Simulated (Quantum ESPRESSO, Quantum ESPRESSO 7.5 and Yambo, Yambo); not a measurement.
## TlBr (Pm-3m): one start, several treatments of the self-energy

Wanted: the gap of TlBr (Pm-3m) under several approximations, with cost.

Main program and level: Quantum ESPRESSO 7.5 and Yambo 5.3.0; PBE and many-body steps on it, plane waves.

## 1. Set-up

Symmetry: Pm-3m, No. 221, cubic system. The conventional cell has a = 3.980 Å, b = 3.980 Å, c = 3.980 Å, α = 90.00°, β = 90.00°, γ = 90.00°. Tl has 8 Br at 3.45 Å nearest. Br has 8 Tl at 3.45 Å nearest. Farther neighbours and most contacts between anions are not listed.

The cell and positions come from the Crystallography Open Database and are kept as given unless a step says otherwise. Spin-orbit coupling is left out unless a step names it.

## 2. Empty states on the mesh, 4×4×4 mesh, 414 bands

This step: Quantum ESPRESSO 7.5; DFT, PBE, plane waves, norm-conserving pseudopotentials.

The sums over transitions need many empty states on a uniform mesh; this step solves for them.

Input file pw.in:

```
&control
  calculation = 'nscf'
  prefix = 'x'
  outdir = 'o'
  pseudo_dir = 'pseudo'
/
&system
  ibrav = 0
  nat = 2
  ntyp = 2
  ecutwfc = 54.0
  nbnd = 414
  force_symmorphic = .true.
/
&electrons
  conv_thr = 1e-9
  electron_maxstep = 80
  diago_full_acc = .true.
  diago_thr_init = 5e-6
/
ATOMIC_SPECIES
  Tl 204.38 Tl.upf
  Br 79.904 Br.upf
CELL_PARAMETERS angstrom
  3.9800000000 0.0000000000 0.0000000000
  0.0000000000 3.9800000000 0.0000000000
  0.0000000000 0.0000000000 3.9800000000
ATOMIC_POSITIONS crystal
  Tl 0.0000000000 0.0000000000 0.0000000000
  Br 0.5000000000 0.5000000000 0.5000000000
K_POINTS automatic
  4 4 4 0 0 0
```

Launch:

```console
OMP_NUM_THREADS=1 mpirun -n 4 pw.x -nk 4 -in pw.in > pw.out
```

Log:

```text
Program PWSCF v.7.5 starts

     This program is part of the open-source Quantum ESPRESSO suite
     for quantum simulation of materials; please cite
         "P. Giannozzi et al., J. Phys.:Condens. Matter 21 395502 (2009);
         "P. Giannozzi et al., J. Phys.:Condens. Matter 29 465901 (2017);
         "P. Giannozzi et al., J. Chem. Phys. 152 154105 (2020);
     in publications or presentations arising from this work. More details at

     Atomic positions and unit cell read from directory:
     o/x.save/

     Message from routine setup:
[...]
57.7697  57.7697  58.2772  59.5565  64.6283  64.8592  65.0582  65.0582
     [... 40 further rows ...]
   190.3901 190.4604 190.9788 192.2717 192.6974 192.6974 193.1131 193.7604
   193.8112 193.8112 196.9290 196.9974 196.9974 197.3478

          k = 0.0000 0.2500 0.2500 (  2848 PWs)   bands (ev):

     [... further k-points ...]

     highest occupied, lowest unoccupied level (ev):     5.3267    7.1899

     XML data file, pseudopotentials, collected wavefunctions

=------------------------------------------------------------------------------=
   JOB DONE.
=------------------------------------------------------------------------------=
```

Elapsed: 94 s, on 4 MPI ranks of Arm Neoverse N1, shared host; peak memory 0.67 GiB; 6.2 min of CPU time.

Numbers from this step:

| Property | Result |
| --- | --- |
| gap | 1.863 eV |
| k of the valence top | 0, 0, -0.5 |
| k of the conduction bottom | 0, 0, -0.5 |
| least direct gap | 1.863 eV |
| k points computed | 10 |
| lowest point of the top converged band, above the valence top | 187.2115 eV |

On this mesh the gap is 1.863 eV.

The density comes from a self-consistent run that is not shown.

## 3. Conversion and set-up

This step: Yambo 5.3.0; conversion and set-up on PBE, plane waves, norm-conserving pseudopotentials.

The states are converted to the many-body program's format and the q mesh is built.

Launch:

```console
(cd o/x.save; p2y > p2y.log; mv SAVE ../..); yambo > setup.log
```

Log:

```text
 Yambo, version 5.3.0

 [02] CORE Variables Setup
 =========================

  [02.01] Unit cells
  ==================

  Cell kind             :  CUB
  Atoms in the cell     :  Tl  Br
  number of Tl atoms    :  1
  number of Br atoms    :  1

  List of atomic masses
  Mass of Tl    :  204.3800
  Mass of Br    :  79.90400

  List of atomic coordinates    : [cc]
  Tl1       :  0.000000  0.000000  0.000000  order 1
  Br1       :  3.760555  3.760555  3.760555  order 2

  Alat factors          :  7.521110  7.521110  7.521110 [a.u.]
  Direct lattice volume :  425.4473 [a.u.]
[...]
IBZ Q-points                                      :  10
 BZ  Q-points                                      :   64

 K/Q-points units:
 rlu = crystal or reduced units; cc = cartesian coordinates; iku = interal k-units

 Q [ 1]         [rlu]:  0.000000  0.000000  0.000000
 Q [ 2]         [rlu]:  0.000000  0.000000  0.250000
 Q [ 3]         [rlu]:  0.000000  0.000000 -0.500000
[...]
Q [ 8]         [rlu]:  0.250000  0.250000 -0.500000
 Q [ 9]         [rlu]:  0.250000 -0.500000 -0.500000
 Q [10]         [rlu]: -0.500000 -0.500000 -0.500000

  [03.01] X indexes
  =================

   [03.01.01] Sigma indexes
   ========================

 [06] Game Over & Game summary
```

## 4. G0W0, Godby-Needs plasmon pole

Now the one-shot GW correction: screening in the RPA, then the self-energy of the levels asked for.

This step: G0W0 on PBE, plane waves, norm-conserving pseudopotentials.

Input file gw2.in:

```
HF_and_locXC
gw0
dyson
ppa
em1d
rim_cut
RandQpts= 1000000
RandGvec= 1 RL
EXXRLvcs= 54 Ry
VXCRLvcs= 216 Ry
Chimod= "HARTREE"
% BndsRnXp
 1 | 175 |
%
NGsBlkXp= 10.5 Ry
% LongDrXp
 1 | 1 | 1 |
%
% GbndRnge
 1 | 175 |
%
DysSolver= "n"
ExtendOut
PPAPntXp= 27.21138 eV
% QPkrange
 3 | 3 | 9 | 12 |
 1 | 1 | 9 | 12 |
%
```

Launch:

```console
OMP_NUM_THREADS=1 mpirun -n 4 yambo -F gw2.in -J gw2 -C gw2 > gw2.log
```

Log:

```text
 Yambo, version 5.3.0

 [02] CORE Variables Setup
 =========================

  [... cell, symmetries and grids as in the set-up ...]

  [02.05] Energies & Occupations
  ==============================

  [X] === General ===
  [X] Electronic Temperature                        :  0.000000  0.000000 [eV K]
  [X] Bosonic    Temperature                        :  0.000000  0.000000 [eV K]
  [X] Finite Temperature mode                       : no
  [X] El. density                                   :  0.31723E+24 [cm-3]
  [X] Fermi Level                                   :  5.326677 [eV]

  [X] === Gaps and Widths ===
  [X] Conduction Band Min                           :  1.863174 [eV]
  [X] Valence Band Max                              :  0.000000 [eV]
  [X] Filled Bands                                  :  10
  [X] Empty Bands                                   :    11   414
  [X] Direct Gap                                    :  1.863174 [eV]
  [X] Direct Gap localized at k                     :  3
  [X] Indirect Gap                                  :  1.863174 [eV]
  [X] Indirect Gap between kpts                     :  3  3
  [X] Last valence band width                       :  1.915183 [eV]
  [X] 1st conduction band width                     :  5.157283 [eV]

 [03] Transferred momenta grid and indexing
 ==========================================

 IBZ Q-points                                      :  10
 BZ  Q-points                                      :   64

 K/Q-points units:
 rlu = crystal or reduced units; cc = cartesian coordinates; iku = interal k-units

 Q [ 1]         [rlu]:  0.000000  0.000000  0.000000
 Q [ 2]         [rlu]:  0.000000  0.000000  0.250000
 Q [ 3]         [rlu]:  0.000000  0.000000 -0.500000
 Q [ 4]         [rlu]:  0.000000  0.250000  0.250000
 Q [ 5]         [rlu]:  0.000000  0.250000 -0.500000
 Q [ 6]         [rlu]:  0.000000 -0.500000 -0.500000
 Q [ 7]         [rlu]:  0.250000  0.250000  0.250000
 Q [ 8]         [rlu]:  0.250000  0.250000 -0.500000
 Q [ 9]         [rlu]:  0.250000 -0.500000 -0.500000
 Q [10]         [rlu]: -0.500000 -0.500000 -0.500000

 [04] Coloumb potential Random Integration (RIM)
 ===============================================

  [04.01] RIM initialization
  ==========================

  * Diagonal components only detected *

  8 x (sBL volume)        :  0.072879 [a.u.]
  sBZ random points       :  1000000
  Points outside the sBZ  :   7992674
  RL volume               :  0.583034 [a.u.]
  Integrated volume       :  0.583568 [a.u.]

  [04.02] RIM integrals
  =====================

  Gamma point sphere radius             :  0.075768 [a.u.]
  Points outside the sphere             :   799758
  [Int_sBZ(q=0) 1/q^2]*(Vol_sBZ)^(-1/3) =:  7.677921
                                 should be <:  7.795600

  Summary of Coulomb integrals for non-metallic bands |Q|[au] RIM/Bare

  Q [1] 0.100000E-4 0.984904 * Q [2] 0.208852 1.050352
  Q [4] 0.295361 1.048056 * Q [7] 0.361742 1.034451
  Q [3] 0.417703 1.019613 * Q [5] 0.467007 1.017752
  Q [8] 0.511580 1.015471 * Q [6] 0.590722 1.012155
  Q [9] 0.626555 1.010963 * Q [10] 0.723483 1.008585

 [WARNING] [Xp] User bands 1-175 break level degeneracy

 [05] Dipoles
 ============

  [05.01] Setup: observables and procedures
  =========================================

 [06] Dynamic Dielectric Matrix (PPA)
 ====================================

 [WR./gw2//ndb.pp]---------------------------------------------------------------
  Brillouin Zone Q/K grids (IBZ/BZ)                :   10   64   10   64
  RL vectors                                       :   3695 [WF]
  Coulomb cutoff potential                         : none
  Electronic Temperature                           :  0.000000 [K]
  Bosonic    Temperature                           :  0.000000 [K]
  PPA    diel. fun.  energies                      : Perdew, Burke & Ernzerhof(X)+Perdew, Burke & Ernzerhof(C)
  wavefunctions                                    : Perdew, Burke & Ernzerhof(X)+Perdew, Burke & Ernzerhof(C)
  Global Gauge                                     : length
  X matrix size                                    :  257
  X band range                                     :    1  175
  X e/h energy range                               : -1.000000 -1.000000 [eV]
  X Time ordering                                  : R
  X Hxc Kernel                                     : HARTREE
  X Drude frequency                                :  0.000000  0.000000
  X poles                                          :  100.0000 [o/o]
  RL vectors in the sum                            :   3695
  [r,Vnl] included                                 : yes
  Field direction                                  :  0.577350E-5  0.577350E-5  0.577350E-5
  BZ energy Double Grid                            : no
  BZ energy DbGd points                            : 0
  BZ Q point size factor                           : -1.000000
  X Optical Averaged directions                    : none

 [07] Local Exchange-Correlation + Non-Local Fock
 ================================================

 [VXC] Plane waves :  22887
 [EXS] Plane waves :  2945

 QP @ state[ 1 ] K range:  1  1
 QP @ state[ 1 ] b range:   9  12
 QP @ state[ 2 ] K range:  3  3
 QP @ state[ 2 ] b range:   9  12

 [xc] Functional : Perdew, Burke & Ernzerhof(X)+Perdew, Burke & Ernzerhof(C)
 [xc] LIBXC used to calculate xc functional
  PP Number of Atomic Species                      :  2
  NLCC RL compoments                               :  22887
  PP Number of Atomic Species                      :  2
  NLCC RL compoments                               :  22887

 [xc] E_xc :  -9.261713 [Ha]
      E_xc :  -18.52343 [Ry]

  Local XC kind (lXC) : Perdew, Burke & Ernzerhof(X)+Perdew, Burke & Ernzerhof(C)
  Non-Local XC kind (nlXC) : Hartree-Fock

  Corrections @ K [1] :  [eV]
 <9|nlXC|9> = -16.00625 -0.48839E-17 <9|lXC|9> = -12.37928 -0.94408E-16
 <10|nlXC|10> = -16.00609  0.71274E-17 <10|lXC|10> = -12.37928  0.000000
 <11|nlXC|11> = -3.671620  0.82725E-18 <11|lXC|11> = -8.095843  0.23602E-16
 <12|nlXC|12> = -3.671620 -0.11257E-17 <12|lXC|12> = -8.095843  0.000000

  Corrections @ K [3] :  [eV]
 <9|nlXC|9> = -16.40698  0.12238E-16 <9|lXC|9> = -13.03932 -0.94408E-16
 <10|nlXC|10> = -15.67724 -0.10554E-16 <10|lXC|10> = -13.33742 -0.70806E-16
 <11|nlXC|11> = -5.861736 -0.79236E-19 <11|lXC|11> = -8.630644  0.47204E-16
 <12|nlXC|12> = -5.882919 -0.86902E-18 <12|lXC|12> = -9.444452 -0.28323E-15

 [08] Dyson equation: Newton solver
 ==================================

  [08.01] G0W0 (W PPA)
  ====================

  [  GW  ] Bands range     :    1  175
  [GW/PPA] G damping       :  0.100000 [eV]

  QP @ state[ 1 ] K range:  1  1
  QP @ state[ 1 ] b range:   9  12
  QP @ state[ 2 ] K range:  3  3
  QP @ state[ 2 ] b range:   9  12

   Sc/G bands                                       :    1  175
   Sc/G damping                                     :  0.100000 ev
   Sc bands terminator                              : no
   Sx RL components                                 :  2945

   QP @ state[ 1 ] K range                          :  1  1
   QP @ state[ 1 ] b range                          :   9  12
   QP @ state[ 2 ] K range                          :  3  3
   QP @ state[ 2 ] b range                          :   9  12
   GF energies kind                                 : Perdew, Burke & Ernzerhof(X)+Perdew, Burke & Ernzerhof(C)
   GF WF`s kind                                     : Perdew, Burke & Ernzerhof(X)+Perdew, Burke & Ernzerhof(C)
   Xs energies kind                                 : Perdew, Burke & Ernzerhof(X)+Perdew, Burke & Ernzerhof(C)
   Xs WF`s kind                                     : Perdew, Burke & Ernzerhof(X)+Perdew, Burke & Ernzerhof(C)

 [11] Game Over & Game summary
```

This step gave:

```yaml
g0w0_gap_on_the_points_computed: 2.844 eV
starting_gap_on_the_mesh: 1.863 eV
k_of_the_valence_top: 0, 0, -0.5
k_of_the_conduction_bottom: 0, 0, -0.5
least_direct_g0w0_gap_on_the_computed_points: 2.844 eV
z_at_the_valence_top: 0.8059
z_at_the_conduction_bottom: 0.8314
```

The gap on the mesh goes from 1.86 eV to 2.84 eV, a correction of +0.98 eV.

(Continued in part 2 of 2.)

[Paths, hosts, dates, memory and timing lines, banners, echoed tables and standing remarks are left out of the program output.]

[Logs are printed without paths, hosts, clocks, repeated set-up lines and the standing remarks that a program may print on its own settings, such as how far it seeks lower states.]

[Runs of the session that timed out or met a known fault of the program may be left out.]

[Hosts, paths, dates, database ids (printed as entryN), source tags and the programs' standing remarks are cut or masked in the printed files.]
